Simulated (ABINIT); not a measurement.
# A GW run on BN (R3m) in ABINIT, with inputs changed, part 2 of 2

What do changed inputs do to GW on BN (R3m)?

ABINIT 10.8.3.22 (patched build); LDA and many-body steps on it, plane waves. Known limits of the many-body steps: not at the basis limit; coarse k mesh.

So far. Step 2 (Screening, 4×4×4 mesh, 12 bands, screening to 87.1 eV): Local fields lower ε∞ by 6 %. On a Γ-centred mesh this coarse the value itself is usually too large, while a short band sum pulls it down. Step 3 (Base): The gap on the mesh goes from 4.68 eV to 6.54 eV, a correction of +1.86 eV.

## Step 6: Scissors in G

Level of this step: G0W0 on LDA, plane waves, norm-conserving pseudopotentials (ABINIT).

run.abi reads:

```
acell 3*1.0 Angstrom
rprim 
  1.251121783212 0.722335498301 3.372934403305
  -1.251121783212 0.722335498301 3.372934403305
  0.000000000000 -1.444670996678 3.372934403289
ntypat 2
znucl 5 7
natom 2
typat 1 2
xred 
  0.999671200000 0.999671200000 0.999671200000
  0.332761800000 0.332761800000 0.332761800000
pp_dirpath "pseudos"
pseudos "B.upf, N.upf"
ecut 36
ngkpt 4 4 4
nshiftk 1
shiftk 0 0 0
kptopt 1
chksymbreak 0
istwfk *1
occopt 1
irdwfk 1
optdriver 4
nband 12
gwcalctyp 0
ecutsigx 36
symsigma 1
nkptgw 3
kptgw 
  -0.2500000000 0.2500000000 0.0000000000
  0.5000000000 0.5000000000 0.0000000000
  0.0000000000 0.0000000000 0.0000000000
bdgw 
  3 6
  3 6
  3 7
ecuteps 3.2
irdscr 1
ppmodel 1
mbpt_sciss 0.5 eV
indata_prefix "in"
outdata_prefix "out"
tmpdata_prefix "tmp"
```

On the command line:

```console
$ abinit run.abi > log
```

Log:

```text
.Version 10.8.3.22 of ABINIT. v10.8.2 released Aug 2026.

 Symmetries : space group R3 m (#160); Bravais hR (rhombohedral)
[... echo of the input left out ...]
== DATASET  1 ==================================================================
-   mpi_nproc: 1, omp_nthreads: -1 (-1 if OMP is not activated)

--- !DatasetInfo
iteration_state: {dtset: 1, }
dimensions: {natom: 2, nkpt: 13, mband: 12, nsppol: 1, nspinor: 1, nspden: 1, mpw: 1285, }
cutoff_energies: {ecut:  36.0, pawecutdg:  -1.0, }
electrons: {nelect:   8.00000000E+00, charge:   0.00000000E+00, occopt:   1.00000000E+00, tsmear:   1.00000000E-02, }

 SIGMA: Calculation of the GW corrections

 Based on a program developped by R.W. Godby, V. Olevano, G. Onida, and L. Reining.
 Incorporated in ABINIT by V. Olevano, G.-M. Rignanese, and M. Torrent.
.Using double precision arithmetic ; gwpc =  8

[... cell and pseudopotentials left out ...]
--------------------------------------------------------------------------------

 ==== K-mesh for the wavefunctions ====
 Number of points in the irreducible wedge :    13
[... list of points left out ...]
 Together with  6 symmetry operations and time-reversal symmetry
 yields    64 points in the full Brillouin Zone.

 ==== Q-mesh for screening function ====
 Number of points in the irreducible wedge :    13
[... list of points left out ...]
 Together with  6 symmetry operations and time-reversal symmetry
 yields    64 points in the full Brillouin Zone.

 vcoul_init : cutoff-mode = AUXILIARY_FUNCTION
 q-points for optical limit:   1
     1)      0.000010    0.000020    0.000030
 setmesh: FFT mesh size selected  =    40x   40x   40
          total number of points  =        64000

 Number of electrons calculated from density =    8.0000; Expected =    8.0000
[...]
number of plane-waves for wavefunctions          1259
 number of bands                                    12
 number of q-points in IBZ                          13
 number of frequencies                               2
 number of real frequencies                          1
 number of imag frequencies                          1

 matrix elements of self-energy operator (all in [eV])

 Perturbative Calculation

--- !SelfEnergy_ee
iteration_state: {dtset: 1, }
kpoint     : [  -0.250,    0.250,    0.000, ]
spin       : 1
KS_gap     :    6.314
QP_gap     :    8.526
Delta_QP_KS:    2.212
data: !SigmaeeData |
     Band     E0 <VxcDFT>   SigX SigC(E0)      Z dSigC/dE  Sig(E)    E-E0       E
        3  -3.405 -16.396 -22.369   4.909   0.789  -0.267 -17.235  -0.839  -4.244
        4   1.848 -16.057 -19.536   3.320   0.810  -0.234 -16.186  -0.129   1.719
        5   8.161 -11.896  -6.017  -3.470   0.830  -0.205  -9.813   2.083  10.245
[...]
--- !SelfEnergy_ee
iteration_state: {dtset: 1, }
kpoint     : [   0.500,    0.500,    0.000, ]
spin       : 1
KS_gap     :    5.326
QP_gap     :    7.417
Delta_QP_KS:    2.091
data: !SigmaeeData |
     Band     E0 <VxcDFT>   SigX SigC(E0)      Z dSigC/dE  Sig(E)    E-E0       E
[...]
--- !SelfEnergy_ee
iteration_state: {dtset: 1, }
kpoint     : [   0.000,    0.000,    0.000, ]
spin       : 1
KS_gap     :    6.183
QP_gap     :    7.731
Delta_QP_KS:    1.548
data: !SigmaeeData |
     Band     E0 <VxcDFT>   SigX SigC(E0)      Z dSigC/dE  Sig(E)    E-E0       E
[...]
6  14.067 -14.384  -7.315  -3.496   0.840  -0.190 -11.302   3.082  17.149
        7  14.067 -14.384  -7.315  -3.496   0.840  -0.190 -11.302   3.082  17.149

== END DATASET(S) ==============================================================
================================================================================

 -outvars: echo values of variables after computation  --------
           etotal      0.0000000000E+00
            nband          12
             nkpt          13
          spgroup         160
 [... the other variables as echoed above ...]

 Calculation completed.
```

It took 3 s on 1 MPI rank of Intel Xeon Platinum 8375C at 2.90GHz (Ice Lake), shared host; peak memory 0.14 GiB.

This step gave:

```
G0W0 gap on the points computed              : 6.591 eV
starting gap on the mesh                     : 4.679 eV
k of the valence top                         : -0.25, 0.25, 0
k of the conduction bottom                   : 0.5, 0.5, 0
Z at the valence top                         : 0.81
Z at the conduction bottom                   : 0.842
least direct G0W0 gap on the computed points : 7.416 eV
```

## Step 7: No symmetry in the self-energy

Changes to run.abi since step 6:

```diff
@@ -27,3 +27,3 @@
 ecutsigx 36
-symsigma 1
+symsigma 0
 nkptgw 3
@@ -40,3 +40,2 @@
 ppmodel 1
-mbpt_sciss 0.5 eV
 indata_prefix "in"
```

On the command line:

```console
$ abinit run.abi > log
```

Log:

```text
.Version 10.8.3.22 of ABINIT. v10.8.2 released Aug 2026.

 Symmetries : space group R3 m (#160); Bravais hR (rhombohedral)
[... echo of the input left out ...]
== DATASET  1 ==================================================================
-   mpi_nproc: 1, omp_nthreads: -1 (-1 if OMP is not activated)

--- !DatasetInfo
iteration_state: {dtset: 1, }
dimensions: {natom: 2, nkpt: 13, mband: 12, nsppol: 1, nspinor: 1, nspden: 1, mpw: 1285, }
cutoff_energies: {ecut:  36.0, pawecutdg:  -1.0, }
[...]
Band     E0 <VxcDFT>   SigX SigC(E0)      Z dSigC/dE  Sig(E)    E-E0       E
[...]
6  14.067 -14.384  -7.315  -3.488   0.840  -0.191 -11.376   3.008  17.075
        7  14.067 -14.384  -7.315  -3.487   0.840  -0.191 -11.375   3.009  17.076

== END DATASET(S) ==============================================================
================================================================================

 -outvars: echo values of variables after computation  --------
           etotal      0.0000000000E+00
            nband          12
             nkpt          13
          spgroup         160
 [... the other variables as echoed above ...]

 Calculation completed.
```

Elapsed: 5.8 s, on 1 MPI rank; peak memory 0.14 GiB.

Numbers from this step:

```
G0W0 gap on the points computed              : 6.544 eV
starting gap on the mesh                     : 4.679 eV
k of the valence top                         : -0.25, 0.25, 0
k of the conduction bottom                   : 0.5, 0.5, 0
least direct G0W0 gap on the computed points : 7.368 eV
```

Against G0W0 in ABINIT (4×4×4 mesh, 12 bands, screening to 87.1 eV, Godby-Needs plasmon pole), the gap moves by +0.004 eV.

## Step 8: Screening cutoff above the file's

Changes to run.abi since step 7:

```diff
@@ -27,3 +27,3 @@
 ecutsigx 36
-symsigma 0
+symsigma 1
 nkptgw 3
@@ -37,3 +37,3 @@
   3 7
-ecuteps 3.2
+ecuteps 12.8
 irdscr 1
```

On the command line:

```console
$ abinit run.abi > log
```

Log:

```text
.Version 10.8.3.22 of ABINIT. v10.8.2 released Aug 2026.

 Symmetries : space group R3 m (#160); Bravais hR (rhombohedral)
[... echo of the input left out ...]
== DATASET  1 ==================================================================
-   mpi_nproc: 1, omp_nthreads: -1 (-1 if OMP is not activated)

--- !DatasetInfo
iteration_state: {dtset: 1, }
dimensions: {natom: 2, nkpt: 13, mband: 12, nsppol: 1, nspinor: 1, nspden: 1, mpw: 1285, }
cutoff_energies: {ecut:  36.0, pawecutdg:  -1.0, }
electrons: {nelect:   8.00000000E+00, charge:   0.00000000E+00, occopt:   1.00000000E+00, tsmear:   1.00000000E-02, }

 SIGMA: Calculation of the GW corrections

 Based on a program developped by R.W. Godby, V. Olevano, G. Onida, and L. Reining.
 Incorporated in ABINIT by V. Olevano, G.-M. Rignanese, and M. Torrent.
.Using double precision arithmetic ; gwpc =  8

[... cell and pseudopotentials left out ...]
--------------------------------------------------------------------------------

 ==== K-mesh for the wavefunctions ====
 Number of points in the irreducible wedge :    13
[... list of points left out ...]
 Together with  6 symmetry operations and time-reversal symmetry
 yields    64 points in the full Brillouin Zone.

 ==== Q-mesh for screening function ====
 Number of points in the irreducible wedge :    13
[... list of points left out ...]
 Together with  6 symmetry operations and time-reversal symmetry
 yields    64 points in the full Brillouin Zone.

 vcoul_init : cutoff-mode = AUXILIARY_FUNCTION
 q-points for optical limit:   1
     1)      0.000010    0.000020    0.000030
 setmesh: FFT mesh size selected  =    40x   40x   40
          total number of points  =        64000

 Number of electrons calculated from density =    8.0000; Expected =    8.0000
[...]
number of plane-waves for wavefunctions          1259
 number of bands                                    12
 number of q-points in IBZ                          13
 number of frequencies                               2
 number of real frequencies                          1
 number of imag frequencies                          1

 matrix elements of self-energy operator (all in [eV])

 Perturbative Calculation

--- !SelfEnergy_ee
iteration_state: {dtset: 1, }
kpoint     : [  -0.250,    0.250,    0.000, ]
spin       : 1
KS_gap     :    6.314
QP_gap     :    8.467
Delta_QP_KS:    2.154
data: !SigmaeeData |
     Band     E0 <VxcDFT>   SigX SigC(E0)      Z dSigC/dE  Sig(E)    E-E0       E
        3  -3.405 -16.396 -22.369   4.899   0.789  -0.268 -17.243  -0.847  -4.252
        4   1.848 -16.057 -19.536   3.299   0.809  -0.236 -16.203  -0.145   1.702
        5   8.161 -11.896  -6.017  -3.457   0.829  -0.206  -9.888   2.008  10.169
[...]
--- !SelfEnergy_ee
iteration_state: {dtset: 1, }
kpoint     : [   0.500,    0.500,    0.000, ]
spin       : 1
KS_gap     :    5.326
QP_gap     :    7.364
Delta_QP_KS:    2.038
data: !SigmaeeData |
     Band     E0 <VxcDFT>   SigX SigC(E0)      Z dSigC/dE  Sig(E)    E-E0       E
[...]
--- !SelfEnergy_ee
iteration_state: {dtset: 1, }
kpoint     : [   0.000,    0.000,    0.000, ]
spin       : 1
KS_gap     :    6.183
QP_gap     :    7.675
Delta_QP_KS:    1.492
data: !SigmaeeData |
     Band     E0 <VxcDFT>   SigX SigC(E0)      Z dSigC/dE  Sig(E)    E-E0       E
[...]
6  14.067 -14.384  -7.315  -3.487   0.840  -0.191 -11.376   3.009  17.075
        7  14.067 -14.384  -7.315  -3.487   0.840  -0.191 -11.376   3.009  17.075

== END DATASET(S) ==============================================================
================================================================================

 -outvars: echo values of variables after computation  --------
           etotal      0.0000000000E+00
            nband          12
             nkpt          13
          spgroup         160
 [... the other variables as echoed above ...]

 Calculation completed.
```

Run time: 3 s. Hardware: 1 MPI rank; peak memory 0.14 GiB.

The run ended normally, though the input holds a fault or crude settings.

The fault put into this input: screening cutoff above the file's. It printed a gap of 6.54 eV, the value of the sound run: the program fell back on what its files hold, so an unchanged gap is no proof of convergence.

## Step 9: Exchange cutoff of one hartree

Changes to run.abi since step 8:

```diff
@@ -26,3 +26,3 @@
 gwcalctyp 0
-ecutsigx 36
+ecutsigx 1
 symsigma 1
@@ -37,3 +37,3 @@
   3 7
-ecuteps 12.8
+ecuteps 3.2
 irdscr 1
```

On the command line:

```console
$ abinit run.abi > log
```

Log:

```text
.Version 10.8.3.22 of ABINIT. v10.8.2 released Aug 2026.

 Symmetries : space group R3 m (#160); Bravais hR (rhombohedral)
[... echo of the input left out ...]
== DATASET  1 ==================================================================
-   mpi_nproc: 1, omp_nthreads: -1 (-1 if OMP is not activated)

--- !DatasetInfo
iteration_state: {dtset: 1, }
dimensions: {natom: 2, nkpt: 13, mband: 12, nsppol: 1, nspinor: 1, nspden: 1, mpw: 1285, }
cutoff_energies: {ecut:  36.0, pawecutdg:  -1.0, }
electrons: {nelect:   8.00000000E+00, charge:   0.00000000E+00, occopt:   1.00000000E+00, tsmear:   1.00000000E-02, }

 SIGMA: Calculation of the GW corrections

 Based on a program developped by R.W. Godby, V. Olevano, G. Onida, and L. Reining.
 Incorporated in ABINIT by V. Olevano, G.-M. Rignanese, and M. Torrent.
.Using double precision arithmetic ; gwpc =  8

[... cell and pseudopotentials left out ...]
--------------------------------------------------------------------------------

 ==== K-mesh for the wavefunctions ====
 Number of points in the irreducible wedge :    13
[... list of points left out ...]
 Together with  6 symmetry operations and time-reversal symmetry
 yields    64 points in the full Brillouin Zone.

 ==== Q-mesh for screening function ====
 Number of points in the irreducible wedge :    13
[... list of points left out ...]
 Together with  6 symmetry operations and time-reversal symmetry
 yields    64 points in the full Brillouin Zone.

 vcoul_init : cutoff-mode = AUXILIARY_FUNCTION
 q-points for optical limit:   1
     1)      0.000010    0.000020    0.000030
 setmesh: FFT mesh size selected  =    24x   24x   24
          total number of points  =        13824

 Number of electrons calculated from density =    8.0000; Expected =    8.0000
[...]
number of plane-waves for wavefunctions          1259
 number of bands                                    12
 number of q-points in IBZ                          13
 number of frequencies                               2
 number of real frequencies                          1
 number of imag frequencies                          1

 matrix elements of self-energy operator (all in [eV])

 Perturbative Calculation

--- !SelfEnergy_ee
iteration_state: {dtset: 1, }
kpoint     : [  -0.250,    0.250,    0.000, ]
spin       : 1
KS_gap     :    6.314
QP_gap     :    5.921
Delta_QP_KS:   -0.392
data: !SigmaeeData |
     Band     E0 <VxcDFT>   SigX SigC(E0)      Z dSigC/dE  Sig(E)    E-E0       E
        3  -3.405 -16.396 -14.100   4.050   0.834  -0.199 -11.104   5.291   1.886
        4   1.848 -16.057 -12.129   2.822   0.855  -0.170 -10.288   5.769   7.617
        5   8.161 -11.896  -2.635  -3.009   0.860  -0.163  -6.519   5.377  13.538
[...]
--- !SelfEnergy_ee
iteration_state: {dtset: 1, }
kpoint     : [   0.500,    0.500,    0.000, ]
spin       : 1
KS_gap     :    5.326
QP_gap     :    4.869
Delta_QP_KS:   -0.457
data: !SigmaeeData |
     Band     E0 <VxcDFT>   SigX SigC(E0)      Z dSigC/dE  Sig(E)    E-E0       E
[...]
--- !SelfEnergy_ee
iteration_state: {dtset: 1, }
kpoint     : [   0.000,    0.000,    0.000, ]
spin       : 1
KS_gap     :    6.183
QP_gap     :    2.421
Delta_QP_KS:   -3.762
data: !SigmaeeData |
     Band     E0 <VxcDFT>   SigX SigC(E0)      Z dSigC/dE  Sig(E)    E-E0       E
[...]
6  14.067 -14.384  -2.041  -3.274   0.862  -0.161  -6.570   7.814  21.881
        7  14.067 -14.384  -2.041  -3.274   0.862  -0.161  -6.570   7.814  21.881

== END DATASET(S) ==============================================================
================================================================================

 -outvars: echo values of variables after computation  --------
           etotal      0.0000000000E+00
            nband          12
             nkpt          13
          spgroup         160
 [... the other variables as echoed above ...]

 Calculation completed.
```

Wall time 2 s (1 MPI rank); peak memory 0.11 GiB.

The run ended normally, though the input holds a fault or crude settings.

The fault put into this input: exchange cutoff of one hartree. It printed a gap of 2.42 eV, an artefact of the input.

## Step 10: The runs together

Times are wall times on 1 MPI rank of Intel Xeon Platinum 8375C at 2.90GHz (Ice Lake), shared host, good to a factor of about two. A run's time includes the screening step that it read.

| run | mesh | bands | screening cutoff (eV) | DFT gap (eV) | gap on the mesh (eV) | direct (eV) | ε∞ used | time |
| --- | --- | --- | --- | --- | --- | --- | --- | --- |
| base | 4×4×4 | 12 | 87.1 | 4.679 | 6.540 | 7.363 | 3.87 | 6.4 s |
| exchange cutoff | 4×4×4 | 12 | 87.1 | 4.679 | 6.143 | 7.036 | 3.87 | 5.4 s |
| smaller part of the screening matrix | 4×4×4 | 12 | 21.8 | 4.679 | 7.231 | 8.041 | 3.87 | 6.3 s |
| scissors in G | 4×4×4 | 12 | 87.1 | 4.679 | 6.591 | 7.416 | 3.87 | 6.4 s |
| no symmetry in the self-energy | 4×4×4 | 12 | 87.1 | 4.679 | 6.544 | 7.368 | 3.87 | 9.2 s |

## Step 11: Results

| Item | Value |
| --- | --- |
| base | 6.540 eV |
| exchange cutoff | 6.143 eV |
| smaller part of the screening matrix | 7.231 eV |
| scissors in G | 6.591 eV |
| no symmetry in the self-energy | 6.544 eV |
| known limits | not at the basis limit; coarse k mesh |

**Reading.** Exchange cutoff: −0.397 eV against base (keys changed: ecutsigx). Smaller part of the screening matrix: +0.691 eV against base (keys changed: ecuteps). Scissors in G: +0.051 eV against base (keys changed: mbpt_sciss). No symmetry in the self-energy: +0.004 eV against base (keys changed: symsigma). Bands and cutoff are finite, so the gap is not at the basis limit. The miss can reach some tenths of an eV and take either sign; the mesh is an error of its own. In the G0W0 runs levels were corrected at 3 k points alone, so a gap called «on the mesh» is the least over those, and an edge elsewhere would be missed. The 4×4×4 mesh is coarse for this cell, which bears on the long-range parts of exchange and screening.

[Paths, hosts, dates, memory and timing lines, banners, echoed tables and standing remarks are left out of the program output.]

[Logs are printed without paths, hosts, clocks, repeated set-up lines and the standing remarks that a program may print on its own settings, such as how far it seeks lower states.]

[Runs of the session that timed out or met a known fault of the program may be left out.]

[Hosts, paths, dates, database ids (printed as entryN), source tags and the programs' standing remarks are cut or masked in the printed files.]

[G0W0 gaps are taken among the corrected bands and points alone; a level outside them can change the order at an edge.]

[Where the unnamed code stands beside ABINIT at settings called matched, ABINIT's density can come from a denser mesh and the files from another edition; pairs whose starting gaps differed by over 0.03 eV were left out, so agreement reads better than it is.]
